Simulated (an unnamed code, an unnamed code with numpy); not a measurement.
## HCl: gap against V/V0, fitted and tested on a withheld row

The database entry behind the starting cell is an old determination (1933), so it need not match the best structure at ambient conditions.

System: HCl, 1 H and 1 Cl in the cell, space group I4/mmm. Cell as run: a = 5.328, b = 4.068, c = 4.068 Å, angles 81.8, 49.1, 49.1°, 2 atoms. From the study “HCl: band edges against volume”.

Method: DFT PBEsol, scalar-relativistic, plane waves, PAW (unnamed code). Settings shared by all rows: cutoff 420 eV, 8×8×8 k-mesh. Semilocal functionals usually give gaps that are too small, and light masses that are too light along with them.

Computed values, one withheld:

| V/V0 | gap (eV) |
| --- | --- |
| 0.85 | 2.6341 |
| 0.9 | 2.7381 |
| 0.94 | 2.8022 |
| 0.97 | 2.8400 |
| 1.03 | ? |
| 1.06 | 2.9235 |

Q: Fit the rows given and predict the gap at V/V0 = 1.03.

**Law.** While the same band edges bound the gap, it moves smoothly with the deformation; a parabola in u = ln(V/0.97) holds the slope and its change. In symbols, E_g = c0 + c1 u + c2 u², with gap in eV.

**Fit.** Least squares on 5 rows gives c0 = 2.84159, c1 = 1.17921 and c2 = -2.93322.

| V/V0 | u | computed | fit | computed − fit |
| --- | --- | --- | --- | --- |
| 0.85 | -0.13206 | 2.6341 | 2.63471 | -0.00061 |
| 0.9 | -0.074901 | 2.7381 | 2.73681 | 0.00129 |
| 0.94 | -0.031416 | 2.8022 | 2.80165 | 0.00055 |
| 0.97 | 0 | 2.8400 | 2.84159 | -0.00159 |
| 1.06 | 0.088728 | 2.9235 | 2.92313 | 0.00037 |

The slope at u = 0 is 1.18 eV per unit of ln V, the volume deformation potential of the gap.

**Prediction.** At V/V0 = 1.03, u = 0.060018, so the law predicts 2.90180 eV. The computed value is 2.9071 eV, 0.00530 above the prediction (0.2 % of it). The row lies between fitted rows, so this is an interpolation. The miss is 5.3 times the rms residual of the fit, 0.00100.

So the prediction fails: the law follows the fitted rows but not this one.

Measured cost of this study's runs, whether or not they are used above (unnamed code, PBEsol, HCl, 2 atoms, cutoff 420 eV), all on 4 threads of Arm Neoverse V1, shared host:

| run | k-mesh | dense mesh | runs | wall time |
| --- | --- | --- | --- | --- |
| SCF | 6×6×6 | – | 1 | 0.45 s |
| cell relaxation | 6×6×6 | – | 1 | 7.2 s |
| cell relaxation | 8×8×8 | – | 8 | 3.9 to 5.3 s each |
| SCF, dense-mesh levels and bands, from a saved state | 8×8×8 | 12×12×12 | 4 | 2.2 to 2.5 s each |
| SCF and states at listed k-points, from a saved state | 8×8×8 | – | 18 | 0.94 to 1.8 s each |
| SCF, dense-mesh levels and bands, from a saved state | 8×8×8 | 16×16×16 | 2 | 3.1 to 3.2 s each |

[Hosts, paths, dates, database ids (printed as entryN), source tags and the programs' standing remarks are cut or masked in the printed files.]
